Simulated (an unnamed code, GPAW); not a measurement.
# Energy-loss spectra of InGaSe2 (model structure) at finite momentum

What would EELS show for InGaSe2 (model structure) at finite q? The structure is a model built here, which may or may not match a known phase. The cell is first relaxed with the unnamed code.

Program: GPAW 26.7.0. Level of theory: DFT, revPBE, plane-wave PAW (GPAW data sets), scalar-relativistic, RPA, finite momentum transfer. Results are calculated unless marked as measured.

## Step 1: Set-up

The cell holds 4 atoms: 1 In, 2 Se and 1 Ga. Its edges and angles: a = 3.915 Å, b = 3.915 Å, c = 33.643 Å, α = 90.0°, β = 90.0°, γ = 60.0°. The Ga of the upper face replaced by In in a single layer of GaSe. Vacuum lies along c. The height across the vacuum is the one that the program set for its solve, not the one typed.

## Step 2: Relaxation

Spectra hang on bond lengths, so the cell is first brought to its minimum.

This step: DFT, revPBE, plane-wave PAW, default files, scalar-relativistic, relaxation (unnamed code).

File input.yaml:

```yaml
crystal:
  lattice:
    - [3.9145426182, 0.0, 0.0]
    - [1.9572713091, 3.3900933516, 0.0]
    - [0.0, 0.0, 20.74487116]
  atoms:
    - { symbol: In, position: [0.0, 0.0, 0.56086534] }
    - { symbol: Se, position: [0.6666666667, 0.6666666667, 0.61861566] }
    - { symbol: Se, position: [0.6666666667, 0.6666666667, 0.38138434] }
    - { symbol: Ga, position: [0.0, 0.0, 0.43908341] }
  periodic: [true, true, false]
kpoints:
  mp_grid: { grid: [7, 7, 1] }
scf:
  occupations: { method: fermi_dirac, width: 0.05 }
hamiltonian:
  xc: revpbe
output:
  forces: true
  stress: true
relax:
  f_tol: 0.02
  max_steps: 50
  cell: {}
```

Run with:

```
$ dft run input.yaml --threads 1 --pin off --max-ram 4096MiB --backend cpu --events-out ev --progress --plain --runs-dir out
```

Numbers of over 12 decimals in the logs are rounded to 6 here.

What it wrote:

```text
[...]
cell:  # Å, volume = 463.2011 Å³
    - [3.987257, 0, 0]
    - [1.993629, 3.453066, 0]
    - [0, 0, 33.642666]
  atoms:
    - { symbol: In, position: [1.7898959879568024e-17, 0, 0.346432] }
    - { symbol: Se, position: [0.666667, 0.666667, 0.386253] }
    - { symbol: Se, position: [0.666667, 0.666667, 0.233589] }
    - { symbol: Ga, position: [1.0906624836766526e-17, 0, 0.266942] }
[key lines of the parts left out:]
SCF converged after 10 iterations
Free energy (F): -20339.874382 eV
Fermi energy:    -5.098084 eV
P = ½ c Tr σ = 0.0119 N/m
```

Elapsed: 69 s, on 1 thread of Arm Neoverse V1, shared host; peak memory 0.58 GiB.

With the open boundary the program solves in a cell lengthened to 33.6 Å along the normal; volumes below are of that cell.

Step by step:

| step | energy less that of the first step (eV) | largest force component (eV/Å) | volume (Å³) |
| --- | --- | --- | --- |
| 1 | 0.0000 | 1.4030 | 446.46 |
| 2 | -0.1863 | 0.5718 | 453.92 |
| 3 | -0.2135 | 0.0749 | 458.30 |
| 4 | -0.2152 | 0.0214 | 461.34 |
| 5 | -0.2154 | 0.0072 | 463.20 |
| 6* | -0.2162 | 0.0071 | 463.20 |

Relaxation steps marked * repeat the geometry before them on a plane-wave basis chosen anew for their cell, so energy and pressure can jump there.

The run keeps the 6 symmetry operations that it works with, so distortions that break them were not tested.

| cell as run | before | after | change |
| --- | --- | --- | --- |
| a (Å) | 3.915 | 3.987 | +1.9 % |
| b (Å) | 3.915 | 3.987 | +1.9 % |

The atoms that moved most (Å, along periodic axes as changes of fractional coordinates times the final cell, across vacuum about the mean position):

| atom | dx | dy | dz | length |
| --- | --- | --- | --- | --- |
| Se2 | 0.000 | 0.000 | 0.161 | 0.161 |
| Ga4 | 0.000 | 0.000 | -0.128 | 0.128 |
| Se3 | 0.000 | 0.000 | -0.053 | 0.053 |
| In1 | 0.000 | 0.000 | 0.020 | 0.020 |

Final coordinates:

```xyz
4
Lattice="3.9873 0.0000 0.0000 1.9936 3.4531 0.0000 0.0000 0.0000 33.6427" Properties=species:S:1:pos:R:3
In    0.0000    0.0000   11.6549
Se    3.9873    2.3020   12.9946
Se    3.9873    2.3020    7.8586
Ga    0.0000    0.0000    8.9806
```

The relaxation ends with a largest force component of 0.0071 eV/Å.

## Step 3: Ground state

The self-consistent density comes first; it also tells whether there is a gap, which decides the occupations and the need for a Drude term.

This step: DFT, revPBE, plane-wave PAW (GPAW data sets), scalar-relativistic, ground state (GPAW 26.7.0).

The cell differs from the one that the last finished run ended in (c 33.643 → 20.745 Å).

File gs.py:

```python
from ase import Atoms
from ase.dft.bandgap import bandgap
from gpaw import GPAW, PW, FermiDirac

atoms = Atoms(['In', 'Se', 'Se', 'Ga'],
              cell=[[3.987257418903, -0.000000000029, 0.000000000000],
                    [1.993628709476, 3.453066216183, 0.000000000000],
                    [0.000000000000, 0.000000000000, 20.744871160000]],
              scaled_positions=[[0.000000000000, 0.000000000000, 0.559211514800],
                                [0.666666666667, 0.666666666667, 0.623790443300],
                                [0.666666666667, 0.666666666667, 0.376209556700],
                                [0.000000000000, 0.000000000000, 0.430298862300]],
              pbc=[True, True, False])
atoms.calc = GPAW(mode=PW(500), xc='revPBE', kpts={'size': (7, 7, 1), 'gamma': True},
                  occupations=FermiDirac(0.05), maxiter=150, txt='gs.txt')
print('energy (eV)', atoms.get_potential_energy())
print('Fermi level (eV)', atoms.calc.get_fermi_level())
print('valence electrons', atoms.calc.get_number_of_electrons())
print('gap (eV)', bandgap(atoms.calc, output=None)[0])
print('direct gap (eV)', bandgap(atoms.calc, direct=True, output=None)[0])
atoms.calc.write('gs.gpw')
```

Run with:

```
$ OMP_NUM_THREADS=1 python gs.py
```

What it wrote:

```text
__  _  _
 | _ |_)|_||  |
 |__||  | ||/\| - 26.7.0

Versions:
  Python: 3.12.14
  ASE:    3.29.0
  Numpy:  2.5.5
  Scipy:  1.18.1
  Libxc:  7.0.0

Input parameters:
  mode=PW(ecut=500.0),
  kpts=MonkhorstPack(size=(7, 7, 1), gamma=True),
  maxiter=150,
  occupations=Occupations(name='fermi-dirac', width=0.05, fixmagmom=False),
  xc=XC(name='revPBE')

Diagonalizing LCAO Hamiltonian
Converting LCAO to pw mode

[...]
|         19 |         3.361 |     0.000 |
|         20 |         4.098 |     0.000 |

Gap: 1.294 eV
Transition (v -> c):
  (s=0, k=1, n=13, [0.14, 0.14, 0.00]) -> (s=0, k=0, n=14, [0.00, 0.00, 0.00])
Direct/indirect transitions are different
Direct gap: 1.378 eV
Transition at: (s=0, k=0, n=13, [0.00, 0.00, 0.00])
vacuum-level: 3.717  # V

--- standard output ---
energy (eV) -13.794367
Fermi level (eV) -1.387462
valence electrons 28.0
gap (eV) 1.293982
direct gap (eV) 1.377866
[key lines of the parts left out:]
Converged in 11 steps
Free energy:     -13.794368
dipole moment: (-32.817426, -18.947149, -0.014735)  # |e|*Ang
```

Numbers from this step:

* energy: -13.79 eV
* Fermi energy: -1.387 eV
* gap on the k-mesh: 1.294 eV
* direct gap on the mesh: 1.378 eV
* electrons: 28

There is a gap, 1.29 eV on this mesh (points off the mesh can give less).

## Step 4: Bands for the response

At the fixed density, many empty bands are solved on the mesh of the response, since the spectrum sums over them.

This step: DFT, revPBE, plane-wave PAW (GPAW data sets), scalar-relativistic, bands at fixed density (GPAW 26.7.0).

File nscf.py:

```python
from ase.dft.bandgap import bandgap
from gpaw import GPAW, FermiDirac

calc = GPAW('gs.gpw').fixed_density(kpts={'size': (18, 18, 1), 'gamma': True}, nbands=67, convergence={'bands': 61},
                                    occupations=FermiDirac(0.001), txt='nscf.txt')
print('gap (eV)', bandgap(calc, output=None)[0])
print('direct gap (eV)', bandgap(calc, direct=True, output=None)[0])
print('top band over the Fermi level (eV)', min(calc.get_eigenvalues(kpt=k)[60] for k in range(len(calc.get_ibz_k_points()))) - calc.get_fermi_level())
calc.write('full.gpw', mode='all')
```

Run with:

```
$ OMP_NUM_THREADS=1 python nscf.py
```

What it wrote:

```text
Diagonalizing LCAO Hamiltonian
Converting LCAO to pw mode
convergence criteria:
- Maximum integral of absolute [eigenst]ate change: 4e-08 eV^2 / valence electron
maximum number of iterations: 150

SCF iterations
|iter     |      energy | eigst |  dens |
|iter:   1||             | +3.61 |       |
|iter:   2||             | +2.19 |       |
|iter:   3||             | +1.20 |       |
[...]
|iter:  14||             | -6.50 |       |
|iter:  15||             | -6.98 |       |
|iter:  16||             | -7.45c|       |
SCF steps: 16
  __  _  _
 | _ |_)|_||  |
 |__||  | ||/\| - 26.7.0

Versions:
  Python: 3.12.14
  ASE:    3.29.0
  Numpy:  2.5.5
  Scipy:  1.18.1
  Libxc:  7.0.0

Input parameters:
  mode=PW(ecut=500.0),
  convergence={'bands': 61},
  gpts=array([ 21,  21, 108]),
  kpts=MonkhorstPack(size=(18, 18, 1), gamma=True),
  maxiter=150,
  nbands=67,
  occupations=Occupations(name='fermi-dirac', width=0.001, fixmagmom=False),
  parallel={},
  xc=XC(name='revPBE')

--- standard output ---
gap (eV) 1.291812
direct gap (eV) 1.377866
top band over the Fermi level (eV) 17.707360
```

This step gave:

| Property | Result |
| --- | --- |
| gap on the k-mesh | 1.292 eV |

## Step 5: Loss at finite momentum

At finite momentum transfer the loss function −Im 1/ε shows plasmons and single-particle transitions.

This step: DFT, revPBE, plane-wave PAW (GPAW data sets), scalar-relativistic, RPA, finite momentum transfer (GPAW 26.7.0).

File eels.py:

```python
import numpy as np
from gpaw.response.df import DielectricFunction

df = DielectricFunction('full.gpw', frequencies={'type': 'nonlinear', 'domega0': 0.03, 'omega2': 8},
                        ecut=80,
                        eta=0.05,
                        nbands=61,
                        truncation='2D',
                        txt='df.txt')
for i, q_c in enumerate([[0.0555555556, 0.0555555556, 0.0000000000], [0.1111111111, 0.1111111111, 0.0000000000], [0.2222222222, 0.2222222222, 0.0000000000], [0.3333333333, 0.3333333333, 0.0000000000], [0.5000000000, 0.5000000000, 0.0000000000]]):
    df.get_eels_spectrum(xc='RPA', q_c=np.array(q_c), filename=f'eels_{i}.csv')
```

Run with:

```
$ OMP_NUM_THREADS=1 python eels.py
```

What it wrote:

```text
Using integrator: PointIntegrator
NonLinearFrequencyDescriptor(from 0.000 to 33.644 eV, 410 points)
Nonperiodic BCs:  [False False  True]
Using integrator: PointIntegrator
NonLinearFrequencyDescriptor(from 0.000 to 33.644 eV, 410 points)
Nonperiodic BCs:  [False False  True]

Calculating chi0 body with:
    Ground state adapter containing:
    Number of spins: 1
    Number of kpoints: 324
    Number of irreducible kpoints: 37
    Number of completely occupied states: 14
    Number of partially occupied states: 14

    Linear response parametrization:
    q_c: [0.0555555556, 0.0555555556, 0.0]
    Number of frequency points: 410
    Planewave cutoff: 80.0
    Number of bands: 61
    Number of planewaves: 433
    Broadening (eta): 0.05

Integrating chi0 body.

Symmetries of q_c:
    Direct symmetries (Uq -> q): 2
    Indirect symmetries (TUq -> q): 0
In total 2 allowed symmetries.

171 groups of equivalent kpoints. 47.222222% reduction.

Integral kind: spectral function
```

Numbers from this step:

| Item | Value |
| --- | --- |
| centre of weight of the strongest loss peak in the window | 9.321 eV |

The loss function −Im 1/ε(q,E) has structure finer than the step of the table below, so its rows give means over 1 eV, whole bins alone (the curve runs from 0 to 17.6 eV). Peaks (eV: height): q = 0.10 Å⁻¹ 5.6: 0.749, 8.3: 1.80, 10.0: 1.61; q = 0.20 Å⁻¹ 11.8: 1.29; q = 0.40 Å⁻¹ 14.1: 0.888; q = 0.61 Å⁻¹ 14.2: 0.675, 16.6: 0.554.

The momentum lies along (0.87, 0.50, 0.00); shown as far as the bands summed reach, 18 eV; for a sheet the height is as the program scales it. Loss function −Im 1/ε(q,E) against energy loss; means over each step:

| energy loss (eV) | q = 0.10 Å⁻¹ | q = 0.20 Å⁻¹ | q = 0.40 Å⁻¹ | q = 0.61 Å⁻¹ | q = 0.91 Å⁻¹ |
| --- | --- | --- | --- | --- | --- |
| 1 | 0.00255 | 0.00126 | 6.4e-4 | 4.4e-4 | 3.4e-4 |
| 2 | 0.0352 | 0.0125 | 0.00451 | 0.00396 | 0.00339 |
| 3 | 0.0912 | 0.0450 | 0.0259 | 0.0228 | 0.0214 |
| 4 | 0.192 | 0.0811 | 0.0493 | 0.0447 | 0.0340 |
| 5 | 0.542 | 0.232 | 0.108 | 0.0817 | 0.0687 |
| 6 | 0.604 | 0.294 | 0.173 | 0.122 | 0.0930 |
| 7 | 0.893 | 0.371 | 0.205 | 0.155 | 0.0888 |
| 8 | 1.51 | 0.627 | 0.294 | 0.196 | 0.126 |
| 9 | 1.53 | 0.829 | 0.372 | 0.239 | 0.161 |
| 10 | 1.46 | 0.971 | 0.438 | 0.271 | 0.184 |
| 11 | 1.24 | 1.08 | 0.521 | 0.311 | 0.199 |
| 12 | 0.929 | 1.21 | 0.663 | 0.377 | 0.228 |
| 13 | 0.526 | 0.901 | 0.800 | 0.501 | 0.282 |
| 14 | 0.350 | 0.585 | 0.836 | 0.635 | 0.313 |
| 15 | 0.299 | 0.426 | 0.594 | 0.558 | 0.306 |
| 16 | 0.288 | 0.386 | 0.525 | 0.504 | 0.310 |
| 17 | 0.243 | 0.328 | 0.461 | 0.525 | 0.410 |

## Step 6: What came out

```
centre of weight of the strongest loss peak in the window (loss at finite momentum, q = 0.10 per Å) : 9.32 eV
```

What this shows: At q = 0.10 Å⁻¹ the loss function has distinct maxima near 8.3 eV, 9.2 eV, 10.0 eV and 11.5 eV. Heights and fine structure depend on the k-mesh and the broadening typed. The window ends at 18 eV, and stronger loss can lie above it. Excitons are missing, and the revPBE gap sets the onset of loss too low as a rule.

[Machine, clock and banner lines and Python warnings are left out of the logs.]

[Logs are printed without paths, hosts, clocks, repeated set-up lines and the standing remarks that a program may print on its own settings, such as how far it seeks lower states.]

[Hosts, paths, dates, database ids (printed as entryN), source tags and the programs' standing remarks are cut or masked in the printed files.]
